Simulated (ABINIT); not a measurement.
Two runs on CdSe (F-43m).

It takes space group F-43m (No. 216, cubic). Conventional cell: a = 6.141 Å, b = 6.141 Å, c = 6.141 Å, α = 90.00°, β = 90.00°, γ = 90.00°. Nearest to Cd lie 4 Se at 2.66 Å. Se has 4 Cd at 2.66 Å nearest. Farther neighbours and most contacts between anions are not listed.

```xyz
2
Lattice="0.0000 3.0703 3.0703 3.0703 0.0000 3.0703 3.0703 3.0703 0.0000" Properties=species:S:1:pos:R:3 pbc="T T T"
Cd    0.0000    0.0000    0.0000
Se    4.6054    4.6054    4.6054
```

The cell and positions are those that the Materials Project relaxed with its own functionals (PBE, PBE+U or r2SCAN), kept fixed.

The first (ABINIT, G0W0 on LDA, norm-conserving files, 4×4×4 mesh, 101 bands, screening to 106.1 eV, Godby-Needs plasmon pole) moved the gap on the mesh from 0.27 eV to 0.96 eV.

Question: What gap does the second give (ABINIT, evGW on LDA, norm-conserving files, 4×4×4 mesh, 101 bands, screening to 106.1 eV, Godby-Needs plasmon pole, carried to self-consistency)?

1.18 eV, that is +0.22 eV from the first. Updating W too weakens the screening and widens the gap further.

The 4×4×4 mesh is coarse for this cell, which bears on the long-range parts of exchange and screening.

The RPA ε∞ on this mesh reaches over 25; with a narrow direct gap a coarse mesh can overstate it, and the correction is then too small.

Measured cost of this study's runs, whether or not they are used above (ABINIT, LDA, CdSe, 2 atoms, cutoff 48 Ha), all on 8 MPI ranks of Arm Neoverse V2, shared host:

| run | k-mesh | bands | screening cutoff | frequencies | runs | wall time |
| --- | --- | --- | --- | --- | --- | --- |
| SCF | 6×6×6 | – | – | – | 1 | 21 s |
| states at fixed density | 4×4×4 | 111 | – | – | 1 | 23 s |
| screening | 4×4×4 | 101 | 3.9 Ha | plasmon pole | 1 | 28 s |
| G0W0 self-energy | 4×4×4 | 101 | 3.9 Ha | plasmon pole | 1 | 6.1 s |
| screening, one cycle | 4×4×4 | 101 | 3.9 Ha | plasmon pole | 4 | 7.1 to 28 s each |
| evGW self-energy, one cycle | 4×4×4 | 101 | 3.9 Ha | plasmon pole | 2 | 47 to 49 s each |

Each time is that of one step. Some steps read the files of earlier runs, which need not all be listed here.

[Paths, hosts, dates, memory and timing lines, banners, echoed tables and standing remarks are left out of the program output.]

[Logs are printed without paths, hosts, clocks, repeated set-up lines and the standing remarks that a program may print on its own settings, such as how far it seeks lower states.]

[Runs of the session that timed out or met a known fault of the program may be left out.]

[Hosts, paths, dates, database ids (printed as entryN), source tags and the programs' standing remarks are cut or masked in the printed files.]

[G0W0 gaps are taken among the corrected bands and points alone; a level outside them can change the order at an edge.]

[Where the unnamed code stands beside ABINIT at settings called matched, ABINIT's density can come from a denser mesh and the files from another edition; pairs whose starting gaps differed by over 0.03 eV were left out, so agreement reads better than it is.]
